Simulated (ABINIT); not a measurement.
Two runs on CsPbI2Br (P4/mmm).

```xyz
5
Lattice="6.3753 0.0000 0.0000 0.0000 6.3753 0.0000 0.0000 0.0000 5.9622" Properties=species:S:1:pos:R:3 pbc="T T T"
Cs    3.1876    3.1876    2.9811
Pb    0.0000    0.0000    0.0000
I     0.0000    3.1876    0.0000
I     3.1876    0.0000    0.0000
Br    0.0000    0.0000    2.9811
```

The cell and positions are those that the Materials Project relaxed with its own functionals (PBE, PBE+U or r2SCAN), kept fixed. Spin-orbit coupling is left out unless a run names it.

The first (ABINIT, G0W0 on PBE, norm-conserving files, 2×2×2 mesh, 273 bands, screening to 106.1 eV, Godby-Needs plasmon pole) moved the gap on the mesh from 1.48 eV to 2.55 eV.

Question: What gap does the second give (ABINIT, evGW0 on PBE, norm-conserving files, 2×2×2 mesh, 273 bands, screening to 106.1 eV, Godby-Needs plasmon pole, carried to self-consistency)?

2.71 eV, that is +0.16 eV from the first. Updating the levels in G widens the gap a little.

The 2×2×2 mesh is coarse for this cell, which bears on the long-range parts of exchange and screening.

Where an edge is built on 6p states of lead, bismuth or thallium, scalar-relativistic gaps usually stand too wide, by a few tenths to over one eV.

Measured cost of this study's runs, whether or not they are used above (ABINIT, PBE, CsPbI2Br, 5 atoms, cutoff 34 Ha), all on 8 MPI ranks of AMD EPYC 9R45 (Zen 5), shared host:

| run | k-mesh | bands | screening cutoff | frequencies | runs | wall time |
| --- | --- | --- | --- | --- | --- | --- |
| SCF | 4×4×4 | – | – | – | 1 | 2.8 min |
| states at fixed density | 2×2×2 | 299 | – | – | 1 | 5.2 min |
| screening | 2×2×2 | 273 | 3.9 Ha | plasmon pole | 1 | 2.6 min |
| G0W0 self-energy | 2×2×2 | 273 | 3.9 Ha | plasmon pole | 1 | 27 s |
| evGW0 self-energy, one cycle | 2×2×2 | 273 | 3.9 Ha | plasmon pole | 3 | 5.6 to 5.9 min each |

Each time is that of one step. Some steps read the files of earlier runs, which need not all be listed here.

[Paths, hosts, dates, memory and timing lines, banners, echoed tables and standing remarks are left out of the program output.]

[Logs are printed without paths, hosts, clocks, repeated set-up lines and the standing remarks that a program may print on its own settings, such as how far it seeks lower states.]

[Runs of the session that timed out or met a known fault of the program may be left out.]

[Hosts, paths, dates, database ids (printed as entryN), source tags and the programs' standing remarks are cut or masked in the printed files.]

[G0W0 gaps are taken among the corrected bands and points alone; a level outside them can change the order at an edge.]

[Where the unnamed code stands beside ABINIT at settings called matched, ABINIT's density can come from a denser mesh and the files from another edition; pairs whose starting gaps differed by over 0.03 eV were left out, so agreement reads better than it is.]
